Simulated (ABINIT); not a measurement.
# Quasiparticle gap of MgO (P6_3/mmc) in ABINIT, part 2 of 3

How does a plane-wave GW calculation on MgO (P6_3/mmc) run from the first input to the gap?

ABINIT 10.8.3; LDA and many-body steps on it, plane waves. Known limits of the many-body steps: not at the basis limit; coarse k mesh.

So far. Step 2 (Ground state): The gap is direct, at Γ.

## Step 3: Bands along the symmetry lines

Level of this step: DFT, LDA, plane waves, norm-conserving pseudopotentials (ABINIT).

Levels along a band path, at the cheap level, show where the edges lie and whether the meshes to come will hold them.

Input file run.abi:

```
acell 3*1.0 Angstrom
rprim 
  3.486377862706 0.000000000024 0.000000000000
  -1.743188931373 3.019291796283 0.000000000000
  0.000000000000 0.000000000000 4.178041220000
ntypat 2
znucl 12 8
natom 4
typat 1 1 2 2
xred 
  0.666666666667 0.333333333333 0.750000000000
  0.333333333333 0.666666666667 0.250000000000
  0.666666666667 0.333333333333 0.250000000000
  0.333333333333 0.666666666667 0.750000000000
pp_dirpath "pseudos"
pseudos "Mg.upf, O.upf"
ecut 38
iscf -2
irdden 1
kptopt 0
nkpt 75
kpt 
  0.00000000 0.00000000 0.00000000
  0.06250000 0.00000000 0.00000000
  0.12500000 0.00000000 0.00000000
  0.18750000 0.00000000 0.00000000
  0.25000000 0.00000000 0.00000000
  0.31250000 0.00000000 0.00000000
  0.37500000 0.00000000 0.00000000
  0.43750000 0.00000000 0.00000000
  0.50000000 0.00000000 0.00000000
  0.47916667 0.04166667 0.00000000
  0.45833333 0.08333333 0.00000000
  0.43750000 0.12500000 0.00000000
  0.41666666 0.16666666 0.00000000
  0.39583333 0.20833333 0.00000000
  0.37500000 0.25000000 0.00000000
  0.35416666 0.29166666 0.00000000
  0.33333333 0.33333333 0.00000000
  0.29166666 0.29166666 0.00000000
  0.25000000 0.25000000 0.00000000
  0.20833333 0.20833333 0.00000000
  0.16666666 0.16666666 0.00000000
  0.12500000 0.12500000 0.00000000
  0.08333333 0.08333333 0.00000000
  0.04166667 0.04166667 0.00000000
  0.00000000 0.00000000 0.00000000
  0.00000000 0.00000000 0.06250000
  0.00000000 0.00000000 0.12500000
  0.00000000 0.00000000 0.18750000
  0.00000000 0.00000000 0.25000000
  0.00000000 0.00000000 0.31250000
  0.00000000 0.00000000 0.37500000
  0.00000000 0.00000000 0.43750000
  0.00000000 0.00000000 0.50000000
  0.06250000 0.00000000 0.50000000
  0.12500000 0.00000000 0.50000000
  0.18750000 0.00000000 0.50000000
  0.25000000 0.00000000 0.50000000
  0.31250000 0.00000000 0.50000000
  0.37500000 0.00000000 0.50000000
  0.43750000 0.00000000 0.50000000
  0.50000000 0.00000000 0.50000000
  0.47916667 0.04166667 0.50000000
  0.45833333 0.08333333 0.50000000
  0.43750000 0.12500000 0.50000000
  0.41666666 0.16666666 0.50000000
  0.39583333 0.20833333 0.50000000
  0.37500000 0.25000000 0.50000000
  0.35416666 0.29166666 0.50000000
  0.33333333 0.33333333 0.50000000
  0.29166666 0.29166666 0.50000000
  0.25000000 0.25000000 0.50000000
  0.20833333 0.20833333 0.50000000
  0.16666666 0.16666666 0.50000000
  0.12500000 0.12500000 0.50000000
  0.08333333 0.08333333 0.50000000
  0.04166667 0.04166667 0.50000000
  0.00000000 0.00000000 0.50000000
  0.50000000 0.00000000 0.50000000
  0.50000000 0.00000000 0.43750000
  0.50000000 0.00000000 0.37500000
  0.50000000 0.00000000 0.31250000
  0.50000000 0.00000000 0.25000000
  0.50000000 0.00000000 0.18750000
  0.50000000 0.00000000 0.12500000
  0.50000000 0.00000000 0.06250000
  0.50000000 -0.00000000 0.00000000
  0.33333333 0.33333333 0.50000000
  0.33333333 0.33333333 0.43750000
  0.33333333 0.33333333 0.37500000
  0.33333333 0.33333333 0.31250000
  0.33333333 0.33333333 0.25000000
  0.33333333 0.33333333 0.18750000
  0.33333333 0.33333333 0.12500000
  0.33333333 0.33333333 0.06250000
  0.33333333 0.33333333 0.00000000
istwfk *1
nband 27
nbdbuf 6
tolwfr 1e-07
nstep 50
prtwf 0
prtvol 0
indata_prefix "in"
outdata_prefix "out"
tmpdata_prefix "tmp"
```

Run with:

```console
$ OMP_NUM_THREADS=1 mpirun -n 4 abinit run.abi > log
```

Numbers of over 12 decimals in the logs are rounded to 6 here.

What it wrote:

```text
.Version 10.8.3 of ABINIT. v10.8.2 released Aug 2026.

 Symmetries : space group P6_3/m m c (#194); Bravais hP (primitive hexag.)
[... echo of the input left out ...]
== DATASET  1 ==================================================================
-   mpi_nproc: 4, omp_nthreads: 1 (-1 if OMP is not activated)

--- !DatasetInfo
iteration_state: {dtset: 1, }
dimensions: {natom: 4, nkpt: 75, mband: 27, nsppol: 1, nspinor: 1, nspden: 1, mpw: 3346, }
cutoff_energies: {ecut:  38.0, pawecutdg:  -1.0, }
electrons: {nelect:   3.20000000E+01, charge:   0.00000000E+00, occopt:   1.00000000E+00, tsmear:   1.00000000E-02, }

 Real(R)+Recip(G) space primitive vectors, cartesian coordinates (Bohr,Bohr^-1):
 R(1)=  6.5882993  0.0000000  0.0000000  G(1)=  0.1517842  0.0876327  0.0000000
 R(2)= -3.2941497  5.7056346  0.0000000  G(2)=  0.0000000  0.1752653  0.0000000
 R(3)=  0.0000000  0.0000000  7.8953536  G(3)=  0.0000000  0.0000000  0.1266568
 Unit cell volume ucvol=  2.9678973E+02 bohr^3
 Angles (23,13,12)=  9.00000000E+01  9.00000000E+01  1.20000000E+02 degrees

 getcut: wavevector=  0.0000  0.0000  0.0000  ngfft=  40  40  45
         ecut(hartree)=     38.000   => boxcut(ratio)=   2.00828

--- Pseudopotential description ------------------------------------------------
- Mg Generated using ONCVPSP code by D. R. Hamann
- 12.00000  10.00000  180309                  znucl, zion, pspdat
12 -1012 1 -1 1510                            pspcod,pspxc,lmax,lloc,mmax
     nproj     2     2     0
  pspatm : epsatm=    9.23542517
         --- l  ekb(1:nproj) -->
             0    2.239033   -0.828749
             1   -6.545315   -2.523783
 pspatm: atomic psp has been read  and splines computed

- O Generated using ONCVPSP code by D. R. Hamann
-  8.00000   6.00000  201201                  znucl, zion, pspdat
12 -1012 2 -1 926                             pspcod,pspxc,lmax,lloc,mmax
     nproj     2     2     1
  pspatm : epsatm=    6.27558587
         --- l  ekb(1:nproj) -->
             0    6.026028    0.816167
[...]
2   -1.033686
 pspatm: atomic psp has been read  and splines computed

--------------------------------------------------------------------------------

================================================================================
 prteigrs : about to open file out_EIG
 Non-SCF case, kpt    1 (  0.00000  0.00000  0.00000), residuals and eigenvalues=
  2.87E-08  2.84E-08  6.09E-08  5.86E-08  1.15E-08  4.36E-08  7.19E-08  6.93E-08
  2.42E-08  1.14E-08  1.88E-08  6.06E-08  4.70E-08  4.77E-08  7.73E-08  4.59E-08
  2.96E-08  6.63E-08  6.75E-08  5.69E-08  7.75E-09  1.84E-07  1.44E-06  2.10E-08
[...]
-2.5197E+00 -2.5192E+00 -1.3246E+00 -1.3239E+00 -1.3239E+00 -1.3228E+00
 -1.3228E+00 -1.3217E+00 -5.0254E-01 -4.4847E-01 -2.7259E-02  4.3499E-02
  4.3499E-02  7.8007E-02  7.8007E-02  1.0731E-01  2.3102E-01  4.4784E-01
[...]
Non-SCF case, kpt    3 (  0.12500  0.00000  0.00000), residuals and eigenvalues=
[...]
Non-SCF case, kpt   74 (  0.33333  0.33333  0.06250), residuals and eigenvalues=
[...]
Non-SCF case, kpt   75 (  0.33333  0.33333  0.00000), residuals and eigenvalues=
[...]
2.6307E-02  4.0203E-02  4.0203E-02  7.4633E-02  3.7030E-01  4.3417E-01
  4.9881E-01  4.9881E-01  5.9862E-01  6.2130E-01  6.2130E-01  6.8053E-01
[...]
--- !ResultsGS
iteration_state: {dtset: 1, }
comment   : Summary of ground state results
lattice_vectors:
- [  6.5882993,   0.0000000,   0.0000000, ]
- [ -3.2941497,   5.7056346,   0.0000000, ]
- [  0.0000000,   0.0000000,   7.8953536, ]
lattice_lengths: [   6.58830,    6.58830,    7.89535, ]
lattice_angles: [ 90.000,  90.000, 120.000, ] # degrees, (23, 13, 12)
lattice_volume:   2.9678973E+02
convergence: {deltae:  0.000E+00, res2:  0.000E+00, residm:  9.987E-08, diffor:  0.000E+00, }
etotal    :  -1.51822494E+02
entropy   :   0.00000000E+00
fermie    :   1.07305311E-01
cartesian_stress_tensor: null
pressure_GPa: null
xred      :
- [  6.6667E-01,   3.3333E-01,   7.5000E-01, Mg]
- [  3.3333E-01,   6.6667E-01,   2.5000E-01, Mg]
- [  6.6667E-01,   3.3333E-01,   2.5000E-01,  O]
- [  3.3333E-01,   6.6667E-01,   7.5000E-01,  O]
cartesian_forces: null
force_length_stats: {min: null, max: null, mean: null, }

 Integrated electronic density in atomic spheres:
 ------------------------------------------------
 Atom  Sphere_radius  Integrated_density
[...]
================================================================================

 ----iterations are completed or convergence reached----

 Mean square residual over all n,k,spin=   40.908E-09; max=  99.873E-09
 reduced coordinates (array xred) for    4 atoms
[...]
cartesian coordinates (angstrom) at end:
    1      1.743189     1.006431     3.133531
    2     -1.333e-11     2.012861     1.044510
    3      1.743189     1.006431     1.044510
    4     -1.333e-11     2.012861     3.133531
 length scales=  1.889726125908  1.889726125908  1.889726125908 bohr
              =  1.000000000000  1.000000000000  1.000000000000 angstroms
 prteigrs : about to open file out_EIG
 Eigenvalues (hartree) for nkpt=  75  k points:
 kpt#   1, nband= 27, wtk=  1.00000, kpt=  0.0000  0.0000  0.0000 (reduced coord)
[...]
kpt#   2, nband= 27, wtk=  1.00000, kpt=  0.0625  0.0000  0.0000 (reduced coord)
[...]
kpt#   3, nband= 27, wtk=  1.00000, kpt=  0.1250  0.0000  0.0000 (reduced coord)
[...]
kpt#  74, nband= 27, wtk=  1.00000, kpt=  0.3333  0.3333  0.0625 (reduced coord)
[...]
0.68519    0.83152    0.95441
 kpt#  75, nband= 27, wtk=  1.00000, kpt=  0.3333  0.3333  0.0000 (reduced coord)
[...]
-0.46504   -0.46504   -0.02734    0.02631    0.02631    0.04020    0.04020    0.07463
   0.37030    0.43417    0.49881    0.49881    0.59862    0.62130    0.62130    0.68053
   0.68053    0.83236    0.95298

== END DATASET(S) ==============================================================
================================================================================

 -outvars: echo values of variables after computation  --------
            nband          27
             nkpt          75
          spgroup         194
 [... the other variables as echoed above ...]

 Calculation completed.
```

Elapsed: 23 s, on 4 MPI ranks of Arm Neoverse V1, shared host; peak memory 0.35 GiB.

Numbers from this step:

- gap: 3.366 eV
- k of the valence top: 0, 0, 0
- k of the conduction bottom: 0, 0, 0
- least direct gap: 3.366 eV

The gap is 3.366 eV, as in the run before at this level.

Electronic bands along the path, in eV, zero at the top of the highest filled band:

```
    point  band 13  band 14  band 15  band 16  band 17  band 18  band 19  band 20
        Γ    -1.74    -0.80    -0.80     0.00     3.37     9.27    12.07    12.31
  halfway    -2.09    -1.62    -0.61    -0.48     5.31     9.96    10.91    10.93
        M    -2.35    -1.98    -1.31    -0.52     6.85     8.95     9.73    11.87
  halfway    -2.24    -2.00    -1.43    -0.72     7.01     9.27     9.49    11.63
        K    -2.20    -1.83    -1.83    -0.89     7.16     8.89    10.65    10.65
  halfway    -2.38    -1.54    -0.69    -0.63     5.74     9.96    10.49    11.04
        Γ    -1.74    -0.80    -0.80     0.00     3.37     9.27    12.07    12.31
  halfway    -1.61    -0.99    -0.94    -0.94     4.44     8.29    12.19    12.19
        A    -1.29    -1.29    -1.29    -1.29     6.36     6.36    12.67    12.67
  halfway    -1.42    -1.42    -0.93    -0.93     6.84     6.84    12.00    12.00
        L    -1.54    -1.54    -0.82    -0.82     7.18     7.18    11.78    11.78
  halfway    -2.08    -2.08    -0.52    -0.52     7.56     7.56    11.31    11.31
        H    -2.50    -2.50    -0.37    -0.37     8.01     8.01    10.72    10.72
  halfway    -1.65    -1.65    -0.76    -0.76     7.01     7.01    11.85    11.85
        A    -1.29    -1.29    -1.29    -1.29     6.36     6.36    12.67    12.67
jump to L    -1.54    -1.54    -0.82    -0.82     7.18     7.18    11.78    11.78
  halfway    -2.13    -1.73    -0.85    -0.62     6.97     7.79    10.68    12.42
        M    -2.35    -1.98    -1.31    -0.52     6.85     8.95     9.73    11.87
jump to H    -2.50    -2.50    -0.37    -0.37     8.01     8.01    10.72    10.72
  halfway    -3.17    -1.43    -0.85    -0.85     7.39     8.65    10.71    10.71
        K    -2.20    -1.83    -1.83    -0.89     7.16     8.89    10.65    10.65
```

The electronic bands as a text plot (rows in eV, shown from -8.0 to 9.4 only):

```
    9.0 |     +++++++++      ++                            +  +++
    8.3 |                      +             +           ++ ++
    7.6 |                       +         +++ ++++     ++   ++++
    6.8 |      ++++++++          +  ++++++        +++  +++++    +
    6.1 |    ++        +         +++                 ++
    5.4 |   +           +
    4.7 |  +             +     ++
    3.9 | +               +++ +
    3.2 |+                   +
    2.5 |
    1.8 |
    1.0 |
    0.3 |*
   -0.4 | *********    ********           *********    *******
   -1.1 |***  ********** *****************         ****** **  ***
   -1.8 |*************************     *****    ***    ***** *  *
   -2.6 |  ** ****** *****       ****       ****    ***  ****  **
   -3.3 |*********** ************    **      *   ***   **  ******
   -4.0 |           *                  ****** ***      ****
   -4.7 |
   -5.5 |
   -6.2 |
   -6.9 |
   -7.6 |
         Γ      M   K        Γ    A      L   H       A|L  M|H   K
```

## Step 4: Empty states on the mesh, 3×3×4 mesh, 155 bands

The sums over transitions need many empty states on a uniform mesh; this step solves for them.

Input file run.abi:

```
acell 3*1.0 Angstrom
rprim 
  3.486377862706 0.000000000024 0.000000000000
  -1.743188931373 3.019291796283 0.000000000000
  0.000000000000 0.000000000000 4.178041220000
ntypat 2
znucl 12 8
natom 4
typat 1 1 2 2
xred 
  0.666666666667 0.333333333333 0.750000000000
  0.333333333333 0.666666666667 0.250000000000
  0.666666666667 0.333333333333 0.250000000000
  0.333333333333 0.666666666667 0.750000000000
pp_dirpath "pseudos"
pseudos "Mg.upf, O.upf"
ecut 38
ngkpt 3 3 4
nshiftk 1
shiftk 0 0 0
kptopt 1
chksymbreak 0
irdden 1
istwfk *1
nband 155
prtvol 0
optdriver 6
gwr_task "HDIAGO"
paral_kgb 0
occopt 1
indata_prefix "in"
outdata_prefix "out"
tmpdata_prefix "tmp"
```

What it wrote:

```text
[banner, memory and clock lines left out]
.Version 10.8.3 of ABINIT. v10.8.2 released Aug 2026.

 Symmetries : space group P6_3/m m c (#194); Bravais hP (primitive hexag.)
[... echo of the input left out ...]
== DATASET  1 ==================================================================
-   mpi_nproc: 4, omp_nthreads: 1 (-1 if OMP is not activated)

--- !DatasetInfo
iteration_state: {dtset: 1, }
dimensions: {natom: 4, nkpt: 9, mband: 155, nsppol: 1, nspinor: 1, nspden: 1, mpw: 3333, }
cutoff_energies: {ecut:  38.0, pawecutdg:  -1.0, }
electrons: {nelect:   3.20000000E+01, charge:   0.00000000E+00, occopt:   1.00000000E+00, tsmear:   1.00000000E-02, }

.Using double precision arithmetic; gwpc =  8

- Reading GS density from: in_DEN

--- Pseudopotential description ------------------------------------------------
- Mg Generated using ONCVPSP code by D. R. Hamann
- 12.00000  10.00000  180309                  znucl, zion, pspdat
12 -1012 1 -1 1510                            pspcod,pspxc,lmax,lloc,mmax
     nproj     2     2     0
  pspatm : epsatm=    9.23542517
         --- l  ekb(1:nproj) -->
             0    2.239033   -0.828749
             1   -6.545315   -2.523783
 pspatm: atomic psp has been read  and splines computed

- O Generated using ONCVPSP code by D. R. Hamann
-  8.00000   6.00000  201201                  znucl, zion, pspdat
12 -1012 2 -1 926                             pspcod,pspxc,lmax,lloc,mmax
     nproj     2     2     1
  pspatm : epsatm=    6.27558587
         --- l  ekb(1:nproj) -->
             0    6.026028    0.816167
             1   -4.798959   -1.172522
             2   -1.033686
 pspatm: atomic psp has been read  and splines computed

   9.92704707E+02                                ecore*ucvol(ha*bohr**3)

 Total charge density [el/Bohr^3]
)     Maximum=    3.3719E+00  at reduced coord.    0.7000    0.3750    0.7111
)     Minimum=    3.3875E-03  at reduced coord.    0.0000    0.0000    0.0000
   Integrated=    3.2000E+01

 === KS gaps after direct diagonalization ===
 Direct band gap semiconductor
 Fundamental gap:     3.366 (eV)
   VBM:     2.920 (eV) at k: [ 0.0000E+00,  0.0000E+00,  0.0000E+00]
   CBM:     6.286 (eV) at k: [ 0.0000E+00,  0.0000E+00,  0.0000E+00]
 Direct gap:         3.366 (eV) at k: [ 0.0000E+00,  0.0000E+00,  0.0000E+00]

== END DATASET(S) ==============================================================

 -outvars: echo values of variables after computation  --------
           etotal      0.0000000000E+00
            nband         155
             nkpt           9
          spgroup         194
 [... the other variables as echoed above ...]

 Calculation completed.
```

Run time: 80 s. Hardware: 4 MPI ranks; peak memory 2.6 GiB; 5.3 min of CPU time.

This step gave:

| Quantity | Value |
| --- | --- |
| gap | 3.366 eV |
| k of the valence top | 0, 0, 0 |
| k of the conduction bottom | 0, 0, 0 |
| least direct gap | 3.366 eV |
| k points computed | 9 |
| lowest point of the top converged band, above the valence top | 108.0061 eV |

On this mesh the gap is 3.366 eV.

## Step 5: Screening, 3×3×4 mesh, 147 bands, screening to 225.9 eV

The RPA dielectric matrix is built and inverted for each q.

This step: RPA screening on LDA, plane waves, norm-conserving pseudopotentials.

run.abi: that of step 4 with these lines changed.

```diff
@@ -22,10 +22,11 @@
 chksymbreak 0
-irdden 1
 istwfk *1
-nband 155
-prtvol 0
-optdriver 6
-gwr_task "HDIAGO"
-paral_kgb 0
 occopt 1
+irdwfk 1
+optdriver 3
+nband 147
+ecuteps 8.3
+inclvkb 2
+awtr 1
+symchi 1
 indata_prefix "in"
```

What it wrote:

```text
.Version 10.8.3 of ABINIT. v10.8.2 released Aug 2026.

 Symmetries : space group P6_3/m m c (#194); Bravais hP (primitive hexag.)
[... echo of the input left out ...]
== DATASET  1 ==================================================================
-   mpi_nproc: 4, omp_nthreads: 1 (-1 if OMP is not activated)

--- !DatasetInfo
iteration_state: {dtset: 1, }
dimensions: {natom: 4, nkpt: 9, mband: 147, nsppol: 1, nspinor: 1, nspden: 1, mpw: 3333, }
cutoff_energies: {ecut:  38.0, pawecutdg:  -1.0, }
electrons: {nelect:   3.20000000E+01, charge:   0.00000000E+00, occopt:   1.00000000E+00, tsmear:   1.00000000E-02, }

 SCREENING: Calculation of the susceptibility and dielectric matrices

 Based on a program developped by R.W. Godby, V. Olevano, G. Onida, and L. Reining.
 Incorporated in ABINIT by V. Olevano, G.-M. Rignanese, and M. Torrent.
.Using double precision arithmetic ; gwpc =  8

[... cell and pseudopotentials left out ...]
--------------------------------------------------------------------------------

 ==== K-mesh for the wavefunctions ====
 Number of points in the irreducible wedge :     9
[... list of points left out ...]
 Together with 24 symmetry operations and time-reversal symmetry
 yields    36 points in the full Brillouin Zone.

 ==== Q-mesh for the screening function ====
 Number of points in the irreducible wedge :     9
[... list of points left out ...]
 Together with 24 symmetry operations and time-reversal symmetry
 yields    36 points in the full Brillouin Zone.

 setmesh: FFT mesh size selected  =    24x   24x   36
          total number of points  =        20736

 vcoul_init : cutoff-mode = AUXILIARY_FUNCTION
 q-points for optical limit:   1
     1)      0.000010    0.000020    0.000030

- screening: taking advantage of time-reversal symmetry
- Maximum band index for partially occupied states nbvw = 16
- Remaining bands to be divided among processors   nbcw = 131
- Number of bands treated by each node ~32

 Number of electrons calculated from density =   32.0000; Expected =   32.0000
 average of density, n =  0.107820
 r_s =    1.3034
 omega_plasma =   31.6742 [eV]

 calculating chi0 at frequencies [eV] :
  1    0.000000E+00    0.000000E+00
  2    0.000000E+00    3.167424E+01

--------------------------------------------------------------------------------
  q-point number  1        q = ( 0.000000, 0.000000, 0.000000) [r.l.u.]
--------------------------------------------------------------------------------
[... chi0 elements left out ...]
 For q-point:  0.000010 0.000020 0.000030
  dielectric constant =   2.9894
  dielectric constant without local fields =   3.2365

  Average fulfillment of the sum rule on Im[epsilon] for q-point    1 :     64.51  [%]
[... wings left out ...]
  q-point number  2        q = ( 0.333333, 0.000000, 0.000000) [r.l.u.]
--------------------------------------------------------------------------------
[... chi0 elements left out ...]
  Average fulfillment of the sum rule on Im[epsilon] for q-point    2 :     70.76  [%]

 [... 7 further q-points ...]
```

Elapsed: 57 s, on 4 MPI ranks; peak memory 0.99 GiB.

Numbers from this step:

```
ε∞ with local fields, on this mesh, along the program's q direction : 2.989
the same without local fields                                       : 3.236
plasma frequency                                                    : 31.67 eV
plane waves in the screening matrix                                 : 341
```

Local fields lower ε∞ by 8 %. On a Γ-centred mesh this coarse the value itself is usually too large, while a short band sum pulls it down.

(Part 2 of 3 ends here.)

[Paths, hosts, dates, memory and timing lines, banners, echoed tables and standing remarks are left out of the program output.]

[Logs are printed without paths, hosts, clocks, repeated set-up lines and the standing remarks that a program may print on its own settings, such as how far it seeks lower states.]

[Runs of the session that timed out or met a known fault of the program may be left out.]

[Hosts, paths, dates, database ids (printed as entryN), source tags and the programs' standing remarks are cut or masked in the printed files.]

[G0W0 gaps are taken among the corrected bands and points alone; a level outside them can change the order at an edge.]

[Where the unnamed code stands beside ABINIT at settings called matched, ABINIT's density can come from a denser mesh and the files from another edition; pairs whose starting gaps differed by over 0.03 eV were left out, so agreement reads better than it is.]
